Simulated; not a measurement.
# Optical spectrum of MgCl2 (model structure), level by level, part 2 of 2

Aim: to see which settings the spectrum of MgCl2 (model structure) depends on, and what each costs. The structure is a model built here, which may or may not match a known phase.

DFT, PBE, plane-wave PAW, default files, scalar-relativistic, independent-particle optical response without local fields.

So far. Step 4 (Functional r2SCAN): The static polarisability goes from 1.05 to 0.931 Å, the least direct gap goes from 5.98 to 6.91 eV and the onset goes from 5.98 to 6.91 eV, at 1.9 times the base run's time. Step 5 (Spin-orbit coupling): The static polarisability stays at 1.05 Å, the least direct gap goes from 5.98 to 5.93 eV and the onset goes from 5.98 to 5.93 eV, at 6.7 times the base run's time.

## Step 7: Open boundary along the normal (continued)

The runs together. Table of absorbance of the free sheet by photon energy; read off at these points:

| photon energy (eV) | base run (%) | open boundary along the normal (%) |
| --- | --- | --- |
| 5.500 | 0 | 0 |
| 5.750 | 0.0377 | 0.0375 |
| 6.000 | 1.39 | 1.39 |
| 6.250 | 2.27 | 2.27 |
| 6.500 | 2.21 | 2.21 |
| 6.750 | 2.22 | 2.22 |
| 7.000 | 2.28 | 2.28 |
| 7.250 | 2.59 | 2.59 |
| 7.500 | 3.99 | 4.00 |
| 7.750 | 5.26 | 5.26 |
| 8.000 | 12.2 | 12.2 |
| 8.250 | 17.6 | 17.6 |
| 8.400 | 18.1 | 18.2 |
| 8.500 | 17.1 | 17.2 |
| 8.750 | 13.2 | 13.2 |
| 9.000 | 11.0 | 11.1 |
| 9.250 | 11.3 | 11.3 |
| 9.500 | 12.2 | 12.3 |
| 9.750 | 14.7 | 14.9 |
| 9.900 | 15.5 | 15.8 |
| 10.000 | 15.1 | 14.8 |
| 10.250 | 12.7 | 12.0 |
| 10.500 | 13.8 | 14.6 |
| 10.750 | 13.7 | 14.1 |
| 11.000 | 18.4 | 18.1 |
| 11.100 | 19.6 | 18.9 |
| 11.150 | 19.6 | 19.0 |
| 11.250 | 19.1 | 18.8 |
| 11.500 | 15.2 | 14.9 |
| 11.750 | 10.1 | 10.2 |
| 12.000 | 8.00 | 8.50 |

The static polarisability stays at 1.05 Å, the least direct gap stays at 5.98 eV and the onset stays at 5.98 eV, at 1.6 times the base run's time.

## Step 8: Functional LDA

Another local or semilocal functional on the same cell shows how much of the result is the choice of functional.

This step: DFT, LDA, plane-wave PAW, default files, scalar-relativistic, independent-particle optical response without local fields.

Input file input.yaml:

```yaml
crystal:
  lattice:
    - [3.6720300711, 0.0867546817, 0.0]
    - [1.7583638463, 3.2248236853, 0.0]
    - [0.0, 0.0, 17.75]
  atoms:
    - { symbol: Cl, position: [0.0132225953, 0.0132225953, 0.577352183] }
    - { symbol: Cl, position: [0.3465267113, 0.3465267113, 0.422647817] }
    - { symbol: Mg, position: [0.6798746533, 0.6798746533, 0.5] }
kpoints:
  mp_grid: { grid: [8, 8, 1] }
scf:
  occupations: { method: fixed }
hamiltonian:
  xc: lda
  pseudopotentials: { kind: paw }
output:
  optics:
    e_range: [0, 12]
    de: 0.05
    sigma: 0.15
    nscf_kmesh: { grid: [16, 16, 1] }
    bands: { spectra_wanted_up_to: 12 }
```

Run with:

```bash
> dft run input.yaml --threads 4 --pin off --max-ram 8192MiB --backend cpu --events-out ev --progress --plain --runs-dir out
```

Numbers of over 12 decimals in the logs are rounded to 6 here.

Output:

```text
[...]
Crystal: 3 atoms, lattice volume = 207.482 Å³
Basis set: ecut = 420 eV, 4051 PW (Γ)
Bands: 16, of which v1, the nominal top of the filled ones, is band 12 counted from 1 (11 counted from 0)
[...]
k-points: 21 of 64
[...]
SCF 1 converged in 8 iterations: F = -3995.285665 eV  dr2 = 8.34e-12
[...]
SCF converged after 8 iterations
Free energy (F): -3995.285665 eV
[...]
Fermi energy:    -5.187955 eV
[...]
(head of the table of spectra)
# eps_inf(xx yy zz) = 1.787043 1.787120 1.708761
# eps_inf_bands = all
# eps_inf_summed_bands(xx yy zz) = 1.762413 1.762505 1.685448
# eps_inf_completed(xx yy zz) = 1.787043 1.787120 1.708761
# k_sum = mesh_cells
# eps2_relative_error = 0.0005
# eps_inf_relative_error = 0.0048
# f_sum_n_eff(xx yy zz) = 12.160291 12.159918 12.214710 of n_electrons = 24.000000
# f_sum_n_eff_momentum_only(xx yy zz) = 15.701511 15.700677 15.780781
# n_bands = 35
# n_bands_set_by = photon_energy
# valid_up_to_ev = 16.211910
# evaluated_top_ev = 93.300000
# all_electron_strengths = true
# band_completion = completed
# lanczos_steps = 10
# wanted_up_to_ev = 12.000000
# change_inside_cells = 0.0016 (estimated)
```

The job ended after 8.1 s (4 threads of AMD EPYC 9R45, shared host; peak memory 1.2 GiB; 30 s of CPU time).

This step gave:

```
static polarisability along x                         : 1.112 Å
onset (0.5 % absorbance, or the direct gap if higher) : 5.692 eV
strongest absorbance peak                             : 11.03 eV
peak absorbance                                       : 19.29 %
least direct gap on the mesh                          : 5.692 eV
bands summed                                          : 35
spectra valid up to                                   : 16.21 eV
electrons in the f-sum                                : 12.16
```

The absorbance of the free sheet has structure finer than the step of the table below, so its rows give means over 0.5 eV, whole bins alone (the curve runs from 0 to 12 eV). Peaks (eV: height): base run 8.40: 18.1, 9.90: 15.5, 11.10: 19.6; functional LDA 8.15: 19.0, 9.70: 15.7, 11.05: 19.2.

The runs together. Absorbance of the free sheet against photon energy; means over each step:

| photon energy (eV) | base run (%) | functional LDA (%) |
| --- | --- | --- |
| 5.0 | 0 | 0 |
| 5.5 | 0.00321 | 0.384 |
| 6.0 | 1.28 | 2.26 |
| 6.5 | 2.22 | 2.32 |
| 7.0 | 2.32 | 3.05 |
| 7.5 | 3.93 | 6.78 |
| 8.0 | 11.9 | 17.3 |
| 8.5 | 16.4 | 13.5 |
| 9.0 | 11.5 | 11.1 |
| 9.5 | 12.5 | 13.6 |
| 10.0 | 14.5 | 13.7 |
| 10.5 | 13.4 | 14.8 |
| 11.0 | 17.5 | 17.9 |
| 11.5 | 15.1 | 11.3 |

The static polarisability goes from 1.05 to 1.11 Å, the least direct gap goes from 5.98 to 5.69 eV and the onset goes from 5.98 to 5.69 eV, at about the same cost.

## Step 9: The ladder

Missteps, static runs and runs along another axis are left out of this table.

Times are for 4 threads of AMD EPYC 9R45, shared host. Results by setting:

| no. | run | static polarisability along x (Å) | onset (0.5 % absorbance, or the direct gap if higher) (eV) | time | memory (GiB) |
| --- | --- | --- | --- | --- | --- |
| 1 | spectrum | 1.049 | 5.977 | 8.2 s | 1.2 |
| 2 | functional r2SCAN | 0.9310 | 6.911 | 16 s | 1.6 |
| 3 | spin-orbit coupling | 1.049 | 5.934 | 55 s | 2.6 |
| 4 | open boundary along the normal | 1.049 | 5.977 | 13 s | 1.6 |
| 5 | functional LDA | 1.112 | 5.692 | 8.1 s | 1.2 |

## Step 10: Results

```yaml
static_polarisability_along_x: 1.05 Å
onset_0p5_absorbance_or_the_direct_gap_if_higher: 5.98 eV
strongest_absorbance_peak: 11.1 eV
peak_absorbance: 19.7 %
```

**Reading.** The static polarisability, missteps apart, moves most in “functional r2SCAN” (-11 %) and “functional LDA” (+6 %). It changes by under 1 % in “open boundary along the normal” and “spin-orbit coupling”. Lines 0.15 eV wide carry a tail of absorption under the direct gap, past the threshold already at 5.89 eV. Across the runs of step 9 the static polarisability along x runs from 0.931 Å (functional r2SCAN) to 1.11 Å (functional LDA), while the wall time spans a factor of 6.8. Excitons and phonon-assisted transitions are missing, and so are local fields; PBE gaps are as a rule too small, which pulls the onset down and the polarisability up. In the base run ε includes the program's bounded estimate of what the bands above those summed add. In the base run the cell is 17.8 Å high, and the in-plane polarisability is (ε − 1) times that height over 4π; a run in another cell uses its own height.

[Logs are printed without paths, hosts, clocks, repeated set-up lines and the standing remarks that a program may print on its own settings, such as how far it seeks lower states.]

[Hosts, paths, dates, database ids (printed as entryN), source tags and the programs' standing remarks are cut or masked in the printed files.]
